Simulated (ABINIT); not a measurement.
# A GW run on In2S3 (R-3c) in ABINIT, with inputs changed

What do changed inputs do to GW on In2S3 (R-3c)?

Method: PBEsol and many-body steps on it, plane waves, in ABINIT 10.8.3.

## (1) The starting structure

The structure is trigonal, space group R-3c (No. 167). The conventional cell has a = 6.561 Å, b = 6.561 Å, c = 17.570 Å, α = 90.00°, β = 90.00°, γ = 120.00°. In has 6 S at 2.51 to 2.75 Å nearest. Nearest to S lie 4 In at 2.51 to 2.75 Å. Farther neighbours and most contacts between anions are not listed.

As a file:

```cif
data_structure
_symmetry_space_group_name_H-M 'P 1'
_symmetry_Int_Tables_number 1
_cell_length_a 6.9749
_cell_length_b 6.9749
_cell_length_c 6.9749
_cell_angle_alpha 56.111
_cell_angle_beta 56.111
_cell_angle_gamma 56.111
_cell_volume 218.33
loop_
_atom_site_label
_atom_site_type_symbol
_atom_site_fract_x
_atom_site_fract_y
_atom_site_fract_z
_atom_site_occupancy
In1 In 0.35500 0.35500 0.35500 1
In2 In 0.14500 0.14500 0.14500 1
In3 In 0.64500 0.64500 0.64500 1
In4 In 0.85500 0.85500 0.85500 1
S5 S 0.56000 0.94000 0.25000 1
S6 S 0.25000 0.56000 0.94000 1
S7 S 0.94000 0.25000 0.56000 1
S8 S 0.44000 0.06000 0.75000 1
S9 S 0.75000 0.44000 0.06000 1
S10 S 0.06000 0.75000 0.44000 1
```

The cell and positions come from the Crystallography Open Database and are kept as given unless a step says otherwise.

## (2) Screening, 2×2×2 mesh, 346 bands, screening to 152.4 eV

This step: ABINIT 10.8.3; RPA screening on PBEsol, plane waves, norm-conserving pseudopotentials.

The RPA dielectric matrix is built and inverted for each q.

run.abi reads:

```
acell 3*1.0 Angstrom
rprim 
  3.280500000020 1.893997558088 5.856666666700
  -3.280500000020 1.893997558088 5.856666666700
  0.000000000000 -3.787995116177 5.856666666700
ntypat 2
znucl 49 16
natom 10
typat 1 1 1 1 2 2 2 2 2 2
xred 
  0.355000000000 0.355000000000 0.355000000000
  0.145000000000 0.145000000000 0.145000000000
  0.645000000000 0.645000000000 0.645000000000
  0.855000000000 0.855000000000 0.855000000000
  0.560000000000 0.940000000000 0.250000000000
  0.250000000000 0.560000000000 0.940000000000
  0.940000000000 0.250000000000 0.560000000000
  0.440000000000 0.060000000000 0.750000000000
  0.750000000000 0.440000000000 0.060000000000
  0.060000000000 0.750000000000 0.440000000000
pp_dirpath "pseudos"
pseudos "In.upf, S.upf"
ecut 31
ngkpt 2 2 2
nshiftk 1
shiftk 0 0 0
kptopt 1
chksymbreak 0
istwfk *1
occopt 1
irdwfk 1
optdriver 3
nband 346
ecuteps 5.6
inclvkb 2
awtr 1
symchi 1
indata_prefix "in"
outdata_prefix "out"
tmpdata_prefix "tmp"
```

Run with:

```sh
> OMP_NUM_THREADS=1 mpirun -n 8 abinit run.abi > log
```

The log of the run:

```text
.Version 10.8.3 of ABINIT. v10.8.2 released Aug 2026.

 Symmetries : space group R-3 c (#167); Bravais hR (rhombohedral)
[... echo of the input left out ...]
== DATASET  1 ==================================================================
-   mpi_nproc: 8, omp_nthreads: 1 (-1 if OMP is not activated)

--- !DatasetInfo
iteration_state: {dtset: 1, }
dimensions: {natom: 10, nkpt: 4, mband: 346, nsppol: 1, nspinor: 1, nspden: 1, mpw: 12219, }
cutoff_energies: {ecut:  31.0, pawecutdg:  -1.0, }
electrons: {nelect:   8.80000000E+01, charge:   0.00000000E+00, occopt:   1.00000000E+00, tsmear:   1.00000000E-02, }

 SCREENING: Calculation of the susceptibility and dielectric matrices

 Based on a program developped by R.W. Godby, V. Olevano, G. Onida, and L. Reining.
 Incorporated in ABINIT by V. Olevano, G.-M. Rignanese, and M. Torrent.
.Using double precision arithmetic ; gwpc =  8

[... cell and pseudopotentials left out ...]
--------------------------------------------------------------------------------

 ==== K-mesh for the wavefunctions ====
 Number of points in the irreducible wedge :     4
[... list of points left out ...]
 Together with 12 symmetry operations and time-reversal symmetry
 yields     8 points in the full Brillouin Zone.

 ==== Q-mesh for the screening function ====
 Number of points in the irreducible wedge :     4
[... list of points left out ...]
 Together with 12 symmetry operations and time-reversal symmetry
 yields     8 points in the full Brillouin Zone.

 setmesh: FFT mesh size selected  =    48x   48x   48
          total number of points  =       110592

 vcoul_init : cutoff-mode = AUXILIARY_FUNCTION
 q-points for optical limit:   1
     1)      0.000010    0.000020    0.000030

- screening: taking advantage of time-reversal symmetry
- Maximum band index for partially occupied states nbvw = 44
- Remaining bands to be divided among processors   nbcw = 302
- Number of bands treated by each node ~37

 Number of electrons calculated from density =   88.0000; Expected =   88.0000
 average of density, n =  0.059726
 r_s =    1.5870
 omega_plasma =   23.5743 [eV]

 calculating chi0 at frequencies [eV] :
  1    0.000000E+00    0.000000E+00
  2    0.000000E+00    2.357426E+01

--------------------------------------------------------------------------------
  q-point number  1        q = ( 0.000000, 0.000000, 0.000000) [r.l.u.]
--------------------------------------------------------------------------------
[... chi0 elements left out ...]
 For q-point:  0.000010 0.000020 0.000030
  dielectric constant =  41.6978
  dielectric constant without local fields =  43.8355

  Average fulfillment of the sum rule on Im[epsilon] for q-point    1 :     79.30  [%]
[... wings left out ...]
  q-point number  2        q = ( 0.500000, 0.000000, 0.000000) [r.l.u.]
--------------------------------------------------------------------------------
[... chi0 elements left out ...]
  Average fulfillment of the sum rule on Im[epsilon] for q-point    2 :     85.22  [%]

 [... 2 further q-points ...]
```

Run time: 2.5 min. Hardware: 8 MPI ranks of AMD EPYC 9R45, shared host; peak memory 6.7 GiB.

Numbers from this step:

- ε∞ with local fields, on this mesh, along the program's q direction: 41.70
- the same without local fields: 43.84
- plasma frequency: 23.57 eV
- plane waves in the screening matrix: 941

Local fields lower ε∞ by 5 %. On a Γ-centred mesh this coarse the value itself is usually too large, while a short band sum pulls it down.

## (3) Base

The self-energy is evaluated for the states that the input lists, and the levels follow from it, in one-shot runs by the linearised quasiparticle equation.

This step: G0W0 on PBEsol, plane waves, norm-conserving pseudopotentials.

Changes to run.abi since step 2:

```diff
@@ -31,8 +31,17 @@
 irdwfk 1
-optdriver 3
+optdriver 4
 nband 346
+gwcalctyp 0
+ecutsigx 31
+symsigma 1
+nkptgw 2
+kptgw 
+  0.5000000000 0.0000000000 0.0000000000
+  0.0000000000 0.0000000000 0.0000000000
+bdgw 
+  43 46
+  43 46
 ecuteps 5.6
-inclvkb 2
-awtr 1
-symchi 1
+irdscr 1
+ppmodel 1
 indata_prefix "in"
```

The log of the run:

```text
.Version 10.8.3 of ABINIT. v10.8.2 released Aug 2026.

 Symmetries : space group R-3 c (#167); Bravais hR (rhombohedral)
[... echo of the input left out ...]
== DATASET  1 ==================================================================
-   mpi_nproc: 8, omp_nthreads: 1 (-1 if OMP is not activated)

--- !DatasetInfo
iteration_state: {dtset: 1, }
dimensions: {natom: 10, nkpt: 4, mband: 346, nsppol: 1, nspinor: 1, nspden: 1, mpw: 12219, }
cutoff_energies: {ecut:  31.0, pawecutdg:  -1.0, }
electrons: {nelect:   8.80000000E+01, charge:   0.00000000E+00, occopt:   1.00000000E+00, tsmear:   1.00000000E-02, }

 SIGMA: Calculation of the GW corrections

 Based on a program developped by R.W. Godby, V. Olevano, G. Onida, and L. Reining.
 Incorporated in ABINIT by V. Olevano, G.-M. Rignanese, and M. Torrent.
.Using double precision arithmetic ; gwpc =  8

[... cell and pseudopotentials left out ...]
--------------------------------------------------------------------------------

 ==== K-mesh for the wavefunctions ====
 Number of points in the irreducible wedge :     4
[... list of points left out ...]
 Together with 12 symmetry operations and time-reversal symmetry
 yields     8 points in the full Brillouin Zone.

 ==== Q-mesh for screening function ====
 Number of points in the irreducible wedge :     4
[... list of points left out ...]
 Together with 12 symmetry operations and time-reversal symmetry
 yields     8 points in the full Brillouin Zone.

 vcoul_init : cutoff-mode = AUXILIARY_FUNCTION
 q-points for optical limit:   1
     1)      0.000010    0.000020    0.000030
 setmesh: FFT mesh size selected  =    72x   72x   72
          total number of points  =       373248

 Number of electrons calculated from density =   88.0000; Expected =   88.0000
 average of density, n =  0.059726
 r_s =    1.5870
 omega_plasma =   23.5743 [eV]

 === KS Band Gaps ===
  >>>> For spin  1
   Minimum direct gap =   0.6855 [eV], located at k-point      :   0.0000  0.0000  0.0000
   Fundamental gap    =   0.6104 [eV], Top of valence bands at :   0.5000  0.0000  0.0000
                                       Bottom of conduction at :   0.0000  0.0000  0.0000
 SIGMA fundamental parameters:
 PLASMON POLE MODEL  1
 number of plane-waves for SigmaX                12219
 number of plane-waves for SigmaC and W            941
 number of plane-waves for wavefunctions         12219
 number of bands                                   346
 number of independent spin polarizations            1
 number of spinorial components                      1
 number of k-points in IBZ                           4
 number of q-points in IBZ                           4
 number of symmetry operations                      12
 number of k-points in BZ                            8
 number of q-points in BZ                            8
 number of frequencies for dSigma/dE                 9
 frequency step for dSigma/dE [eV]                0.25
 number of omega for Sigma on real axis              0
 max omega for Sigma on real axis  [eV]           0.00
 zcut for avoiding poles [eV]                     0.10

 EPSILON^-1 parameters (SCR file):
 dimension of the eps^-1 matrix on file            941
 dimension of the eps^-1 matrix used               941
 number of plane-waves for wavefunctions         12219
 number of bands                                   346
 number of q-points in IBZ                           4
 number of frequencies                               2
 number of real frequencies                          1
 number of imag frequencies                          1

 matrix elements of self-energy operator (all in [eV])

 Perturbative Calculation

--- !SelfEnergy_ee
iteration_state: {dtset: 1, }
kpoint     : [   0.500,    0.000,    0.000, ]
spin       : 1
KS_gap     :    2.398
QP_gap     :    2.855
Delta_QP_KS:    0.457
data: !SigmaeeData |
     Band     E0 <VxcDFT>   SigX SigC(E0)      Z dSigC/dE  Sig(E)    E-E0       E
       43   4.173 -13.255 -15.488   2.080   0.770  -0.299 -13.372  -0.118   4.055
       44   4.173 -13.255 -15.488   2.080   0.770  -0.299 -13.372  -0.118   4.055
       45   6.570 -12.226  -8.492  -3.305   0.793  -0.262 -11.886   0.339   6.910
       46   6.570 -12.226  -8.492  -3.305   0.793  -0.262 -11.886   0.339   6.910

--- !SelfEnergy_ee
iteration_state: {dtset: 1, }
kpoint     : [   0.000,    0.000,    0.000, ]
spin       : 1
KS_gap     :    0.685
QP_gap     :    1.213
Delta_QP_KS:    0.528
data: !SigmaeeData |
     Band     E0 <VxcDFT>   SigX SigC(E0)      Z dSigC/dE  Sig(E)    E-E0       E
       43   4.098 -13.116 -15.484   2.139   0.769  -0.301 -13.292  -0.176   3.921
       44   4.098 -13.116 -15.484   2.139   0.769  -0.301 -13.292  -0.176   3.921
       45   4.783 -12.975  -9.150  -3.383   0.795  -0.257 -12.624   0.351   5.135
       46   6.558 -12.534  -9.099  -3.079   0.786  -0.272 -12.254   0.280   6.838

== END DATASET(S) ==============================================================
================================================================================

 -outvars: echo values of variables after computation  --------
           etotal      0.0000000000E+00
            nband         346
             nkpt           4
          spgroup         167
 [... the other variables as echoed above ...]

 Calculation completed.
```

Wall time 52 s (8 MPI ranks); peak memory 5.6 GiB; 6.9 min of CPU time.

Numbers from this step:

| Quantity | Value |
| --- | --- |
| G0W0 gap on the points computed | 1.08 eV |
| starting gap on the mesh | 0.6106 eV |
| k of the valence top | 0.5, 0, 0 |
| k of the conduction bottom | 0, 0, 0 |
| Z at the valence top | 0.77 |
| Z at the conduction bottom | 0.795 |
| least direct G0W0 gap on the computed points | 1.214 eV |

The gap on the mesh goes from 0.61 eV to 1.08 eV, a correction of +0.47 eV.

## (4) Coulomb singularity

Changes to run.abi since step 3:

```diff
@@ -46,2 +46,3 @@
 ppmodel 1
+gw_icutcoul 0
 indata_prefix "in"
```

The log of the run:

```text
.Version 10.8.3 of ABINIT. v10.8.2 released Aug 2026.

 Symmetries : space group R-3 c (#167); Bravais hR (rhombohedral)
[... echo of the input left out ...]
== DATASET  1 ==================================================================
-   mpi_nproc: 8, omp_nthreads: 1 (-1 if OMP is not activated)

--- !DatasetInfo
iteration_state: {dtset: 1, }
dimensions: {natom: 10, nkpt: 4, mband: 346, nsppol: 1, nspinor: 1, nspden: 1, mpw: 12219, }
cutoff_energies: {ecut:  31.0, pawecutdg:  -1.0, }
electrons: {nelect:   8.80000000E+01, charge:   0.00000000E+00, occopt:   1.00000000E+00, tsmear:   1.00000000E-02, }

 SIGMA: Calculation of the GW corrections

 Based on a program developped by R.W. Godby, V. Olevano, G. Onida, and L. Reining.
 Incorporated in ABINIT by V. Olevano, G.-M. Rignanese, and M. Torrent.
.Using double precision arithmetic ; gwpc =  8

[... cell and pseudopotentials left out ...]
--------------------------------------------------------------------------------

 ==== K-mesh for the wavefunctions ====
 Number of points in the irreducible wedge :     4
[... list of points left out ...]
 Together with 12 symmetry operations and time-reversal symmetry
 yields     8 points in the full Brillouin Zone.

 ==== Q-mesh for screening function ====
 Number of points in the irreducible wedge :     4
[... list of points left out ...]
 Together with 12 symmetry operations and time-reversal symmetry
 yields     8 points in the full Brillouin Zone.

 === Spherical cutoff ===

  Cutoff radius .........    14.1180 [Bohr]
  Volume of the sphere ..   11787.12 [Bohr^3]
 q-points for optical limit:   1
     1)      0.000010    0.000020    0.000030
 setmesh: FFT mesh size selected  =    72x   72x   72
          total number of points  =       373248

[...]
number of omega for Sigma on real axis              0
 max omega for Sigma on real axis  [eV]           0.00
 zcut for avoiding poles [eV]                     0.10

 EPSILON^-1 parameters (SCR file):
 dimension of the eps^-1 matrix on file            941
 dimension of the eps^-1 matrix used               941
 number of plane-waves for wavefunctions         12219
 number of bands                                   346
 number of q-points in IBZ                           4
 number of frequencies                               2
 number of real frequencies                          1
 number of imag frequencies                          1

 matrix elements of self-energy operator (all in [eV])

 Perturbative Calculation

--- !SelfEnergy_ee
iteration_state: {dtset: 1, }
kpoint     : [   0.500,    0.000,    0.000, ]
spin       : 1
KS_gap     :    2.398
QP_gap     :    2.871
Delta_QP_KS:    0.474
data: !SigmaeeData |
     Band     E0 <VxcDFT>   SigX SigC(E0)      Z dSigC/dE  Sig(E)    E-E0       E
       43   4.173 -13.255 -15.969   2.273   0.769  -0.301 -13.594  -0.339   3.834
       44   4.173 -13.255 -15.969   2.273   0.769  -0.301 -13.594  -0.339   3.834
       45   6.570 -12.226  -8.629  -3.426   0.789  -0.268 -12.091   0.135   6.705
[...]
--- !SelfEnergy_ee
iteration_state: {dtset: 1, }
kpoint     : [   0.000,    0.000,    0.000, ]
spin       : 1
KS_gap     :    0.685
QP_gap     :    1.250
Delta_QP_KS:    0.565
data: !SigmaeeData |
     Band     E0 <VxcDFT>   SigX SigC(E0)      Z dSigC/dE  Sig(E)    E-E0       E
[...]
45   4.783 -12.975  -9.321  -3.450   0.792  -0.262 -12.813   0.162   4.945
       46   6.558 -12.534  -9.152  -3.257   0.783  -0.278 -12.437   0.097   6.655

== END DATASET(S) ==============================================================
================================================================================

 -outvars: echo values of variables after computation  --------
           etotal      0.0000000000E+00
            nband         346
             nkpt           4
          spgroup         167
 [... the other variables as echoed above ...]

 Calculation completed.
```

Elapsed: 51 s, on 8 MPI ranks; peak memory 5.6 GiB; 6.8 min of CPU time.

Numbers from this step:

| Quantity | Value |
| --- | --- |
| G0W0 gap on the points computed | 1.111 eV |
| starting gap on the mesh | 0.6106 eV |
| k of the valence top | 0.5, 0, 0 |
| k of the conduction bottom | 0, 0, 0 |
| Z at the valence top | 0.769 |
| Z at the conduction bottom | 0.792 |
| least direct G0W0 gap on the computed points | 1.250 eV |

Against G0W0 in ABINIT (2×2×2 mesh, 346 bands, screening to 152.4 eV, Godby-Needs plasmon pole), the gap moves by +0.031 eV.

## (5) Side by side

Times are wall times on 8 MPI ranks of AMD EPYC 9R45, shared host, good to a factor of about two. A run's time includes the screening step that it read.

```tsv
run	mesh	bands	screening cutoff (eV)	DFT gap (eV)	gap on the mesh (eV)	direct (eV)	ε∞ used	time
base	2×2×2	346	152.4	0.611	1.080	1.214	41.70	3.3 min
Coulomb singularity	2×2×2	346	152.4	0.611	1.111	1.250	41.70	3.3 min
```

## (6) Results

```
base                : 1.080 eV
Coulomb singularity : 1.111 eV
known limits        : not at the basis limit; exchange with frozen shells missing; mesh may overstate the screening; no spin-orbit coupling; coarse k mesh
```

What this shows: Coulomb singularity: +0.031 eV against base (keys changed: gw_icutcoul). Bands and cutoff are finite, so the gap is not at the basis limit. The miss can reach some tenths of an eV and take either sign; the mesh is an error of its own. In the G0W0 runs levels were corrected at 2 k points alone, so a gap called «on the mesh» is the least over those, and an edge elsewhere would be missed. The 2×2×2 mesh is coarse for this cell, which bears on the long-range parts of exchange and screening. The norm-conserving file of at least one element keeps a d shell over frozen s and p shells of the same row. Exchange with those shells is missing from the self-energy, an error of 0.3 to 0.9 eV in cases checked, whose sign depends on which edge lies on those atoms. The RPA ε∞ on this mesh reaches over 25; with a narrow direct gap a coarse mesh can overstate it, and the correction is then too small. The many-body steps are scalar-relativistic: spin-orbit coupling is not in them.

[Paths, hosts, dates, memory and timing lines, banners, echoed tables and standing remarks are left out of the program output.]

[Logs are printed without paths, hosts, clocks, repeated set-up lines and the standing remarks that a program may print on its own settings, such as how far it seeks lower states.]

[Runs of the session that timed out or met a known fault of the program may be left out.]

[Hosts, paths, dates, database ids (printed as entryN), source tags and the programs' standing remarks are cut or masked in the printed files.]

[G0W0 gaps are taken among the corrected bands and points alone; a level outside them can change the order at an edge.]

[Where the unnamed code stands beside ABINIT at settings called matched, ABINIT's density can come from a denser mesh and the files from another edition; pairs whose starting gaps differed by over 0.03 eV were left out, so agreement reads better than it is.]
